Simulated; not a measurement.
**The complex V_Ca-P_O in CaO (Fm-3m) at charge 0**

Wanted: the geometry of V_Ca-P_O at charge 0 in CaO (Fm-3m), and the states that it brings. We take a cell of 32 host atoms with 1 site emptied and P put on another atom's site.

Program: an electronic-structure code. Level of theory: plane-wave PAW DFT, PBEsol; relaxation and single points of a defect supercell. Results are calculated unless marked as measured.

### 1. The structure

The cell holds 31 atoms: 15 Ca, 15 O and 1 P. Its edges and angles: a = 8.257 Å, b = 8.257 Å, c = 8.257 Å, α = 109.5°, β = 109.5°, γ = 109.5°. It derives from CaO (space group Fm-3m). Nearest the centre at fractional (0.125, 0.375, 0.250): P17 at 1.19 Å, O26 at 2.66 Å, O18 at 2.66 Å, Ca13 at 2.66 Å, Ca1 at 2.66 Å, Ca3 at 2.66 Å, Ca6 at 2.66 Å, O23 at 2.66 Å.

Known beforehand: the electronic dielectric constant, 3.86, and the static one, 15.74, computed on the host (DFPT, PBEsol).

The cell's shortest repeat is 8.3 Å.

Spin is on, and the cell's moment is fixed at 1 μB.

### 2. Relaxation, PBEsol

Each atom starts 0.05 Å or so off its site in a random direction: a symmetric start keeps its symmetry, and would miss off-centre moves and Jahn–Teller distortions. Forces are taken at one point at (¼, ¼, ¼). The electron count is odd, so at least one spin is unpaired; this run locks the moment at 1 μB.

Contents of q0_M1.relax/input.yaml:

```yaml
crystal:
  lattice:
    - [-4.76713815, 4.76713815, 4.76713815]
    - [4.76713815, -4.76713815, 4.76713815]
    - [4.76713815, 4.76713815, -4.76713815]
  atoms:
    - { symbol: Ca, position: [0.0, 0.0, 0.0] }
    - { symbol: Ca, position: [0.0, 0.25, 0.75] }
    - { symbol: Ca, position: [0.0, 0.5, 0.5] }
    - { symbol: Ca, position: [0.0, 0.75, 0.25] }
    - { symbol: Ca, position: [0.25, 0.0, 0.75] }
    - { symbol: Ca, position: [0.25, 0.25, 0.5] }
    - { symbol: Ca, position: [0.25, 0.5, 0.25] }
    - { symbol: Ca, position: [0.25, 0.75, 0.0] }
    - { symbol: Ca, position: [0.5, 0.0, 0.5] }
    - { symbol: Ca, position: [0.5, 0.25, 0.25] }
    - { symbol: Ca, position: [0.5, 0.5, 0.0] }
    - { symbol: Ca, position: [0.5, 0.75, 0.75] }
    - { symbol: Ca, position: [0.75, 0.0, 0.25] }
    - { symbol: Ca, position: [0.75, 0.25, 0.0] }
    - { symbol: Ca, position: [0.75, 0.5, 0.75] }
    - { symbol: Ca, position: [0.75, 0.75, 0.5] }
    - { symbol: O, position: [0.0, 0.0, 0.5] }
    - { symbol: O, position: [0.0, 0.25, 0.25] }
    - { symbol: O, position: [0.0, 0.5, 0.0] }
    - { symbol: O, position: [0.0, 0.75, 0.75] }
    - { symbol: O, position: [0.25, 0.0, 0.25] }
    - { symbol: O, position: [0.25, 0.25, 0.0] }
    - { symbol: O, position: [0.25, 0.5, 0.75] }
    - { symbol: O, position: [0.25, 0.75, 0.5] }
    - { symbol: O, position: [0.5, 0.0, 0.0] }
    - { symbol: O, position: [0.5, 0.25, 0.75] }
    - { symbol: O, position: [0.5, 0.5, 0.5] }
    - { symbol: O, position: [0.5, 0.75, 0.25] }
    - { symbol: O, position: [0.75, 0.0, 0.75] }
    - { symbol: O, position: [0.75, 0.25, 0.5] }
    - { symbol: O, position: [0.75, 0.5, 0.25] }
    - { symbol: O, position: [0.75, 0.75, 0.0] }
  supercell: [1, 1, 1]
  defects: [{ vacancy: 6 }, { substitution: { at: 17, symbol: P } }]
basis:
  ecutwfc: 420
  xc_grid: 2
hamiltonian:
  xc: pbesol
kpoints:
  mp_grid: { grid: [1, 1, 1], shift: [0.25, 0.25, 0.25] }
magnetization:
  spin_polarized: true
  initial_magnetization: 1
  spin_locking: { lock_magnetization: hard }
scf:
  occupations: { method: fixed }
  max_iter: 60
output:
  forces: true
  charged_corrections:
    epsilon: 3.86
    static_epsilon: 15.74
    defect_position: [0.125, 0.375, 0.25]
relax:
  f_tol: 0.02
  max_steps: 80
  random_displacement: { amplitude: 0.05, seed: 8869 }
checkpoint:
  write: "../q0_M1.relax.run"
  compress: false
  write_wavefunctions: true
  write_every: 100000
```

Launch:

```bash
$ dft run input.yaml --threads 2 --pin off --max-ram 3768MiB --backend cpu --events-out ev --progress --plain --runs-dir out
```

Numbers of over 12 decimals in the logs are rounded to 6 here.

What it wrote:

```text
[... repeated set-up lines and file paths are left out, and long positions are rounded to six places ...]
Engine: dft, aarch64-unknown-linux-gnu
Pseudopotentials: kind: paw
Pseudopotential: Ca, paw, valence charge 10, recommended cutoff 420 eV (normal), Ca.paw
Pseudopotential: O, paw, valence charge 6, recommended cutoff 420 eV (normal), O.paw
Pseudopotential: P, paw, valence charge 5, recommended cutoff 420 eV (normal), P.paw
Functional definition: PBEsol
  exchange = pbesol_x
  correlation = pbesol_c
Crystal: 31 atoms, lattice volume = 433.344 Å³
Basis set: ecut = 420 eV, 8391 PW (Γ), exchange–correlation on 120×120×120 points (8 copies of the dense FFT grid, shifted against one another)
Bands: 154, of which v1, the nominal top of the filled ones, is band 123 counted from 1 (122 counted from 0)
Symmetry: 1 space group operations
k-points: 1
Non-local potential: Ca, projectors of the file, l = 0: 3, l = 1: 2, l = 2: 2
Non-local potential: O, projectors of the file, l = 0: 2, l = 1: 2, l = 2: 1
Non-local potential: P, projectors of the file, l = 0: 2, l = 1: 2, l = 2: 2
PAW form: soft (Blöchl's): semilocal exchange-correlation on the pseudo side does not see the compensation charge
PAW frozen core: Ca, regenerated for the run's functional, and the local potential with it (the file was generated under x = pbe(κ = 0.804, μ = 0.219515), c = pbe(β = 0.066725))
PAW frozen core: O, regenerated for the run's functional, and the local potential with it (the file was generated under x = pbe(κ = 0.804, μ = 0.219515), c = pbe(β = 0.066725))
PAW frozen core: P, regenerated for the run's functional, and the local potential with it (the file was generated under x = pbe(κ = 0.804, μ = 0.219515), c = pbe(β = 0.066725))
PAW one-centre angular grid: Ca, 110 points (default); XC on 64 Gauss nodes
PAW one-centre angular grid: O, 110 points (default); XC on 64 Gauss nodes
PAW one-centre angular grid: P, 110 points (default); XC on 64 Gauss nodes
Initial density: superposition of atomic densities (chi_scale 0.1, normalization cell, long waves kept (reshape's long-wave potential 0.22 eV rms))
Starting moments: Σ|m| = 1 μB on 31 of 31 sites
Initial wavefunctions: pseudopotential atomic-orbital guess
Functional: x = pbesol(κ = 0.804, μ = 0.123457), c = pbesol(β = 0.046)
SCF iter   1: F=—  HF=-36124.304478 eV  |F-HF|=—  |Δ(HF+E_count)|=         —  Δρ=7.44e-2 (↑6.87e-2 ↓7.44e-2)  dr2=1.17e2  dr2_m=1.85e-1  M=1.000 μB ∫|m|=1.041 μB  β_m=0.30  ethr=3.10e-3  ⟨swp⟩=7.0  Hψ=1078  notcnv=0  defer=58
preconditioner: auto → Resta (q_TF=auto, 2.481 Å⁻¹)  ε∞=3.5  [insulator: Δε(μ)=0.073 eV  Ē_g=16.621 eV  n_scr=134 (ndim 8)  ℏωp=26.2 eV  f_vac=0.001  ε∞_Penn≈3.5]
spin=Collinear: Resta preconditioning applied to the charge; magnetization (m = ρ↑ − ρ↓) channel mixes plain (no charge-response kernel on spin).
SCF iter   2: F=—  HF=-36104.393212 eV  |F-HF|=—  |Δ(HF+E_count)|=    1.99e1  Δρ=2.56e-2 (↑2.25e-2 ↓2.56e-2)  dr2=1.19e1  dr2_m=1.73e-1  M=1.000 μB ∫|m|=1.093 μB  β_m=0.31  ethr=3.10e-3  ⟨swp⟩=4.0  Hψ=657  notcnv=0  defer=57
SCF iter   3: F=—  HF=-36102.509048 eV  |F-HF|=—  |Δ(HF+E_count)|=    1.88e0  Δρ=1.65e-2 (↑1.39e-2 ↓1.65e-2)  dr2=5.09e0  dr2_m=1.24e-1  M=1.000 μB ∫|m|=1.126 μB  β_m=0.45  ethr=3.10e-3  ⟨swp⟩=3.0  Hψ=433  notcnv=0  defer=57
SCF iter   4: F=—  HF=-36101.948391 eV  |F-HF|=—  |Δ(HF+E_count)|=   5.61e-1  Δρ=1.68e-2 (↑1.01e-2 ↓1.68e-2)  dr2=3.63e0  dr2_m=9.80e-2  M=1.000 μB ∫|m|=1.155 μB  β_m=0.43  ethr=2.08e-3  ⟨swp⟩=3.0  Hψ=375  notcnv=0  defer=59
SCF iter   5: F=—  HF=-36101.651483 eV  |F-HF|=—  |Δ(HF+E_count)|=   2.97e-1  Δρ=1.13e-2 (↑5.83e-3 ↓1.13e-2)  dr2=1.28e0  dr2_m=9.01e-2  M=1.000 μB ∫|m|=1.184 μB  β_m=0.41  ethr=1.48e-3  ⟨swp⟩=2.5  Hψ=431  notcnv=0  defer=57
SCF iter   6: F=—  HF=-36101.639354 eV  |F-HF|=—  |Δ(HF+E_count)|=   1.21e-2  Δρ=1.05e-2 (↑4.09e-3 ↓1.05e-2)  dr2=1.45e0  dr2_m=5.70e-2  M=1.000 μB ∫|m|=1.259 μB  β_m=0.35  ethr=5.24e-4  ⟨swp⟩=3.0  Hψ=344  notcnv=0  defer=59
SCF iter   7: F=—  HF=-36101.650274 eV  |F-HF|=—  |Δ(HF+E_count)|=   1.09e-2  Δρ=1.35e-2 (↑2.20e-3 ↓1.35e-2)  dr2=1.33e0  dr2_m=1.83e-1  M=1.000 μB ∫|m|=1.215 μB  β_m=0.33  ethr=5.24e-4  ⟨swp⟩=2.0  Hψ=335  notcnv=0  defer=59
SCF iter   8: F=—  HF=-36101.643338 eV  |F-HF|=—  |Δ(HF+E_count)|=   6.94e-3  Δρ=1.10e-2 (↑2.03e-3 ↓1.10e-2)  dr2=9.32e-1  dr2_m=1.21e-1  M=1.000 μB ∫|m|=1.202 μB  β_m=0.40  ethr=5.24e-4  ⟨swp⟩=2.0  Hψ=306  notcnv=0  defer=59
SCF iter   9: F=—  HF=-36101.623234 eV  |F-HF|=—  |Δ(HF+E_count)|=   2.01e-2  Δρ=6.28e-3 (↑1.30e-3 ↓6.28e-3)  dr2=3.17e-1  dr2_m=4.20e-2  M=1.000 μB ∫|m|=1.152 μB  β_m=0.37  ethr=3.81e-4  ⟨swp⟩=2.5  Hψ=310  notcnv=0  defer=59
SCF iter  10: F=—  HF=-36101.617346 eV  |F-HF|=—  |Δ(HF+E_count)|=   5.89e-3  Δρ=6.79e-3 (↑7.88e-4 ↓6.79e-3)  dr2=4.01e-1  dr2_m=3.96e-2  M=1.000 μB ∫|m|=1.161 μB  β_m=0.50  ethr=1.29e-4  ⟨swp⟩=2.0  Hψ=300  notcnv=0  defer=59
SCF iter  11: F=—  HF=-36101.635303 eV  |F-HF|=—  |Δ(HF+E_count)|=   1.80e-2  Δρ=8.93e-3 (↑1.14e-3 ↓8.93e-3)  dr2=6.54e-1  dr2_m=8.08e-2  M=1.000 μB ∫|m|=1.191 μB  β_m=0.37  ethr=1.29e-4  ⟨swp⟩=2.5  Hψ=261  notcnv=0  defer=59
SCF iter  12: F=—  HF=-36101.628771 eV  |F-HF|=—  |Δ(HF+E_count)|=   6.53e-3  Δρ=8.41e-3 (↑4.98e-4 ↓8.41e-3)  dr2=5.59e-1  dr2_m=7.35e-2  M=1.000 μB ∫|m|=1.189 μB  β_m=0.54  ethr=1.29e-4  ⟨swp⟩=1.5  Hψ=255  notcnv=0  defer=56
SCF iter  13: F=—  HF=-36101.622887 eV  |F-HF|=—  |Δ(HF+E_count)|=   5.88e-3  Δρ=6.77e-3 (↑8.40e-4 ↓6.77e-3)  dr2=3.56e-1  dr2_m=4.71e-2  M=1.000 μB ∫|m|=1.186 μB  β_m=0.56  ethr=1.29e-4  ⟨swp⟩=2.0  Hψ=307  notcnv=0  defer=55
SCF iter  14: F=—  HF=-36101.632922 eV  |F-HF|=—  |Δ(HF+E_count)|=   1.00e-2  Δρ=1.21e-2 (↑7.79e-4 ↓1.21e-2)  dr2=1.20e0  dr2_m=1.38e-1  M=1.000 μB ∫|m|=1.189 μB  β_m=0.39  ethr=1.29e-4  ⟨swp⟩=2.5  Hψ=258  notcnv=0  defer=57  recentre
SCF iter  15: F=—  HF=-36101.620099 eV  |F-HF|=—  |Δ(HF+E_count)|=   1.28e-2  Δρ=2.88e-3 (↑2.10e-4 ↓2.88e-3)  dr2=6.08e-2  dr2_m=8.75e-3  M=1.000 μB ∫|m|=1.176 μB  β_m=0.52  ethr=1.29e-4  ⟨swp⟩=2.0  Hψ=293  notcnv=0  defer=56
SCF iter  16: F=—  HF=-36101.620630 eV  |F-HF|=—  |Δ(HF+E_count)|=   5.31e-4  Δρ=6.51e-3 (↑4.24e-4 ↓6.51e-3)  dr2=3.49e-1  dr2_m=4.22e-2  M=1.000 μB ∫|m|=1.183 μB  β_m=0.50  ethr=2.48e-5  ⟨swp⟩=2.5  Hψ=274  notcnv=0  defer=59  recentre
SCF iter  17: F=—  HF=-36101.621680 eV  |F-HF|=—  |Δ(HF+E_count)|=   1.05e-3  Δρ=4.29e-3 (↑3.67e-4 ↓4.29e-3)  dr2=1.53e-1  dr2_m=1.82e-2  M=1.000 μB ∫|m|=1.198 μB  β_m=0.44  ethr=2.48e-5  ⟨swp⟩=2.0  Hψ=342  notcnv=0  defer=59
[...]
SCF iter   1: F=—  HF=-36107.437834 eV  |F-HF|=—  |Δ(HF+E_count)|=         —  Δρ=3.19e-4 (↑3.19e-4 ↓3.16e-4)  dr2=1.17e-3  dr2_m=2.92e-5  M=1.000 μB ∫|m|=1.106 μB  β_m=0.30  ethr=3.33e-6  ⟨swp⟩=5.0  Hψ=642  notcnv=0  defer=59
SCF iter   2: F=—  HF=-36107.437689 eV  |F-HF|=—  |Δ(HF+E_count)|=   1.44e-4  Δρ=2.12e-4 (↑2.12e-4 ↓2.08e-4)  dr2=4.71e-4  dr2_m=1.49e-5  M=1.000 μB ∫|m|=1.106 μB  β_m=0.55  ethr=4.76e-7  ⟨swp⟩=2.0  Hψ=420  notcnv=0  defer=59
SCF iter   3: F=—  HF=-36107.437606 eV  |F-HF|=—  |Δ(HF+E_count)|=   8.35e-5  Δρ=6.19e-5 (↑5.89e-5 ↓6.19e-5)  dr2=5.00e-5  dr2_m=1.04e-6  M=1.000 μB ∫|m|=1.106 μB  β_m=0.54  ethr=1.92e-7  ⟨swp⟩=2.0  Hψ=469  notcnv=0  defer=59
SCF iter   4: F=—  HF=-36107.438427 eV  |F-HF|=—  |Δ(HF+E_count)|=   8.21e-4  Δρ=2.06e-5 (↑2.06e-5 ↓2.05e-5)  dr2=5.97e-6  dr2_m=9.92e-8  M=1.000 μB ∫|m|=1.106 μB  β_m=0.61  ethr=2.04e-8  ⟨swp⟩=2.0  Hψ=364  notcnv=0  defer=56
SCF iter   5: F=—  HF=-36107.438427 eV  |F-HF|=—  |Δ(HF+E_count)|=   1.24e-7  Δρ=8.14e-6 (↑7.17e-6 ↓8.14e-6)  dr2=9.23e-7  dr2_m=9.83e-9  M=1.000 μB ∫|m|=1.106 μB  β_m=0.61  ethr=2.44e-9  ⟨swp⟩=2.5  Hψ=386  notcnv=0  defer=56
SCF iter   6: F=—  HF=-36107.438427 eV  |F-HF|=—  |Δ(HF+E_count)|=   1.74e-8  Δρ=3.58e-6 (↑3.52e-6 ↓3.58e-6)  dr2=1.63e-7  dr2_m=1.86e-9  M=1.000 μB ∫|m|=1.106 μB  β_m=0.61  ethr=3.77e-10  ⟨swp⟩=2.5  Hψ=362  notcnv=0  defer=56
SCF iter   7: F=-36107.438427 eV  HF=-36107.438427 eV  |F-HF|=5.44e-9  |Δ(HF+E_count)|=   1.19e-8  Δρ=9.93e-7 (↑9.78e-7 ↓9.93e-7)  dr2=1.04e-8  dr2_m=3.57e-10  M=1.000 μB ∫|m|=1.106 μB  ethr=4.08e-11  ⟨swp⟩=4.0  Hψ=788  notcnv=0
SCF 17 converged in 7 iterations: F = -36107.438427 eV  dr2 = 1.04e-8
relax step  17: F+E_penalty+E_count = -36107.43842692 eV  Δ(F+E_penalty+E_count) = -9.201e-4 eV  max|allowed force component| = 1.394e-2 eV/Å  Δτ_max = 0.0104 Å  (7 SCF iters, accepted)
NSCF: frozen V_eff on 1 k-points
the band table was solved once a step of the walk had ended and its energy, with any forces and stress, was formed, with the checks that follow a solve (1555 applications of the Hamiltonian). They found nothing against the state; [...]
SCF converged after 7 iterations
Stability checked in part: among states of this total moment the steps that led to this state did not find it unstable. No probe was made; neither looks for a lower state of another moment (fixed_total_moment; see scf.lower_state_search)
Magnetization: 1.0000 μB (123.0000 up, 122.0000 down)
Absolute magnetization: 1.1107 μB (∫|ρ↑−ρ↓|, with the PAW one-centre terms)
Spin contamination: 0.0047 ħ² per cell (⟨S²⟩ above its minimum at these occupations)
Per-site moments (μB) at R_I (Å): [(0.00602305, 0.941414), (0.00306028, 0.955577), (0.00599875, 0.941519), [... 28 left out ...]
Free energy (F): -36107.438427 eV
Harris-Foulkes:  -36107.438427 eV  (|F-HF|=5.44e-9)
Internal energy: -36107.438427 eV  (E = F + TS)
E sigma→0 (E₀):  -36107.438427 eV
Fermi energy:    9.780920 (↑ 9.780920, ↓ 9.186684) eV
--- Per-component energies (eV) ---
  E_band       = -1521.956128
  E_kinetic    = 6906.405299
  E_local      = -14238.483292  (includes V_loc(G=0)·N_el)
  E_nonlocal   = 1728.616164
  E_hartree    = 4826.351073
  E_xc         = -3220.880574
  E_vxc        = -4057.933957  (∫ρ·V_xc dr)
  E_paw        = -15389.526973  (= ΣΔE_a)
  E_vpaw       = -1513.298254  (= ΣTr[D̂ρ^β])
  E_aug_tail   = 0.036189  (compensation charges beyond the density's cutoff)
  E_ewald      = -16722.313644
  E_core_change = 2.357329  (= ΣΔE_core)
  E_smearing   = -0.000000  (= −TS)
  E_closure    = 0.000000  (closes the sum)
  Σ components = -36107.438427   (vs F -36107.438427, Δ=0.00e0)
--- Forces (eV/Å), atoms counted from 1 ---
  atom   1  Ca    -0.00165529     0.00364580    -0.00109239
  atom   2  Ca     0.00376683    -0.00021383     0.00277534
  atom   3  Ca     0.00138778     0.00210813    -0.00031361
  atom   4  Ca    -0.00143274    -0.00093598     0.00030898
  atom   5  Ca     0.00172268    -0.00151148     0.00001023
  atom   6  Ca    -0.00014573    -0.00165196     0.00035329
  atom   7  Ca     0.00003277     0.00299672     0.00179238
  atom   8  Ca    -0.00579160    -0.00454993     0.00003651
  atom   9  Ca    -0.00226522     0.00060028    -0.00161294
  atom  10  Ca     0.00193510    -0.00334907     0.00041404
  atom  11  Ca     0.00420401    -0.00112118    -0.00336090
  atom  12  Ca    -0.00558008    -0.00240164    -0.00510099
  atom  13  Ca     0.00226164     0.00527684     0.00765769
  atom  14  Ca    -0.00019181    -0.00057803    -0.00090614
  atom  15  Ca    -0.00254224    -0.00478188     0.00040976
  atom  16  O      0.00021523     0.00289579     0.00145490
  atom  17  P     -0.00179327    -0.01393741     0.00179145
  atom  18  O     -0.00303704     0.00934735    -0.00201041
  atom  19  O     -0.00127101    -0.00167522     0.00132104
  atom  20  O      0.00123384    -0.00150685    -0.00048546
  atom  21  O      0.01369493    -0.00360181    -0.00583863
  atom  22  O     -0.00080589    -0.00015910    -0.00054189
  atom  23  O     -0.01169588    -0.00019019    -0.00372443
  atom  24  O     -0.00113653    -0.00049505    -0.00224747
  atom  25  O      0.00023784     0.00328452    -0.00395748
  atom  26  O      0.00071196     0.00189052     0.00183143
  atom  27  O      0.00409155     0.00541199     0.00776811
  atom  28  O      0.00249054     0.00288311     0.00090191
  atom  29  O      0.00221398     0.00160281     0.00112867
  atom  30  O     -0.00073757     0.00010156     0.00015145
  atom  31  O     -0.00010357     0.00062461     0.00105616
  max |Σ_I F_I| component: 2.94e-5 eV/Å
--- Band table (eV) ---
  k-point 0 ↑: bands = ["-29.9888", "-29.9845", "-29.8830", "-29.8350", [... 146 left out ...] "14.9397", "15.0865", "15.1488", "15.2574"]
  k-point 0 ↓: bands = ["-29.9889", "-29.9846", "-29.8798", "-29.8284", [... 146 left out ...] "14.9555", "15.1151", "15.1718", "15.2774"]
--- Relaxed structure (17 steps of the walk, 16 accepted, 0 SCFs on fresh bases) ---
  F+E_penalty+E_count = -36107.43842692 eV   max|allowed force component| = 1.394e-2 eV/Å
  atoms:
    - { symbol: Ca, position: [-0.001282, -0.012841, -0.011627] }
    - { symbol: Ca, position: [-0.004137, 0.233478, 0.746324] }
    - { symbol: Ca, position: [-0.001308, 0.508712, 0.509959] }
    - { symbol: Ca, position: [-0.004168, 0.747962, 0.260732] }
    - { symbol: Ca, position: [0.244478, -0.007732, 0.750518] }
    - { symbol: Ca, position: [0.262978, 0.248399, 0.512975] }
    - { symbol: Ca, position: [0.256955, 0.745873, 0.009475] }
    - { symbol: Ca, position: [0.489902, -0.019446, 0.493506] }
    - { symbol: Ca, position: [0.490771, 0.247129, 0.253310] }
    - { symbol: Ca, position: [0.489914, 0.494811, 0.007782] }
    - { symbol: Ca, position: [0.490807, 0.735814, 0.742027] }
    - { symbol: Ca, position: [0.745128, -0.007437, 0.251107] }
    - { symbol: Ca, position: [0.718931, 0.230684, -0.013412] }
    - { symbol: Ca, position: [0.748158, 0.493147, 0.753413] }
    - { symbol: Ca, position: [0.726580, 0.733076, 0.491920] }
    - { symbol: O, position: [-0.002938, -0.001465, 0.496956] }
    - { symbol: P, position: [0.143035, 0.449250, 0.192192] }
    - { symbol: O, position: [-0.012596, 0.476840, 0.009183] }
    - { symbol: O, position: [-0.004104, 0.740244, 0.754076] }
    - { symbol: O, position: [0.242385, -0.008676, 0.249903] }
    - { symbol: O, position: [0.247592, 0.222139, -0.018695] }
    - { symbol: O, position: [0.242360, 0.490860, 0.749443] }
    - { symbol: O, position: [0.247447, 0.764532, 0.523643] }
    - { symbol: O, position: [0.498379, -0.007258, 0.004023] }
    - { symbol: O, position: [0.498489, 0.246558, 0.750259] }
    - { symbol: O, position: [0.508319, 0.488396, 0.518288] }
    - { symbol: O, position: [0.521021, 0.769214, 0.250104] }
    - { symbol: O, position: [0.740660, -0.012348, 0.745991] }
    - { symbol: O, position: [0.753576, 0.247244, 0.502781] }
    - { symbol: O, position: [0.740725, 0.493037, 0.251425] }
    - { symbol: O, position: [0.753587, 0.749217, 0.004694] }
```

The job ended after 11 min (2 threads of Arm Neoverse N1, shared host; peak memory 1 GiB; 21 min of CPU time).

Step by step:

| step | energy less that of the first step (eV) | largest force component (eV/Å) |
| --- | --- | --- |
| 1 | 0.0000 | 4.0851 |
| 2 | -2.7334 | 1.8188 |
| 3 | -3.2144 | 1.5203 |
| 4 | -3.5630 | 1.3974 |
| 5 | -3.8686 | 1.2374 |
| 6 | -4.1264 | 0.9948 |
| 7 | -4.3159 | 0.8102 |
| 8 | -4.4966 | 0.7841 |
| 9 | -4.7029 | 1.0572 |
| 10 | -5.0026 | 1.0615 |
| 11 | -5.3097 | 1.0739 |
| 12 | -5.7035 | 0.6099 |
| 13 | -5.6899 | 1.8338 |
| 14 | -5.7877 | 0.4033 |
| 15 | -5.8012 | 0.1318 |
| 16 | -5.8124 | 0.0395 |
| 17 | -5.8133 | 0.0139 |

Relaxation step 13 was tried and not accepted.

The atoms that moved most (Å, from the sites as typed, ahead of the random displacement, the mean shift of all atoms taken out):

| atom | dx | dy | dz | length |
| --- | --- | --- | --- | --- |
| P17 | 0.000 | -0.549 | 1.906 | 1.983 |
| O18 | 0.001 | 0.089 | -0.216 | 0.233 |
| Ca13 | 0.000 | -0.125 | -0.178 | 0.217 |
| O21 | -0.203 | 0.027 | -0.057 | 0.212 |
| O23 | 0.202 | 0.026 | -0.057 | 0.211 |
| O26 | 0.000 | 0.177 | -0.104 | 0.205 |
| O27 | 0.000 | 0.004 | 0.190 | 0.190 |
| Ca15 | 0.000 | -0.075 | -0.155 | 0.172 |

The relaxed structure:

```xyz
31
Lattice="-4.7671 4.7671 4.7671 4.7671 -4.7671 4.7671 4.7671 4.7671 -4.7671" Properties=species:S:1:pos:R:3 pbc="T T T"
Ca   -0.1105   -0.0003   -0.0119
Ca    4.6906    2.4251   -2.4645
Ca    4.8624   -0.0003   -0.0122
Ca    4.8285   -2.3426    2.3028
Ca    2.3755    4.7801   -2.4492
Ca    2.3759    2.5149   -0.0076
Ca    2.3759   -2.2856    4.7355
Ca   -0.0755    4.7807   -0.1099
Ca    0.0461    2.3690    2.3101
Ca    0.0604    0.0138    4.6572
Ca    4.7053    2.3694    2.3101
Ca   -2.3905    4.7846    2.3196
Ca   -2.3915    2.2636    4.5909
Ca    2.3760    4.8073    2.3258
Ca    2.3760    2.3141    4.6133
O     2.3761    2.3620   -2.3900
P     2.3760   -0.5436    1.9073
O     2.3770   -2.2894    2.1693
O     7.1432    0.0464   -0.0855
O    -0.0055    2.3882   -0.0772
O    -0.2105    0.0322    2.3284
O     4.7573    2.3881   -0.0773
O     4.9613    0.0313    2.3280
O    -2.3913    2.4296    2.3221
O     2.3756    4.7776   -0.0248
O     2.3758    2.5657    2.2807
O     2.3754    0.0091    4.9585
O    -0.0335    7.1459   -0.0843
O    -0.0169    4.8106    2.3742
O     0.0178    2.3793    4.6829
O     0.0015    0.0432    7.1417
```

The largest force component ends at 0.0139 eV/Å, within the tolerance of 0.02 eV/Å. The energy fell by 5.81 eV, counted from the randomly displaced start.

The atoms nearest to the centre after the run:

| atom | distance (Å) |
| --- | --- |
| P17 | 0.899 |
| O18 | 2.489 |
| Ca3 | 2.756 |
| Ca1 | 2.769 |
| Ca6 | 2.786 |
| O26 | 2.787 |
| O23 | 2.817 |
| O21 | 2.832 |
| Ca13 | 2.853 |

Among the atoms that came to bonding distance: O18–P17 1.77 Å (from 3.37).

(Continued in part 2 of 2.)

[Logs are printed without paths, hosts, clocks, repeated set-up lines and the standing remarks that a program may print on its own settings, such as how far it seeks lower states.]

[Hosts, paths, dates, database ids (printed as entryN), source tags and the programs' standing remarks are cut or masked in the printed files.]

[A defect's name tells the site on which it was built; relaxed atoms can leave that site.]

[For some hosts the program warned that the k-mesh of the response run may be too coarse for force constants and the static dielectric constant; such warnings are not shown here.]
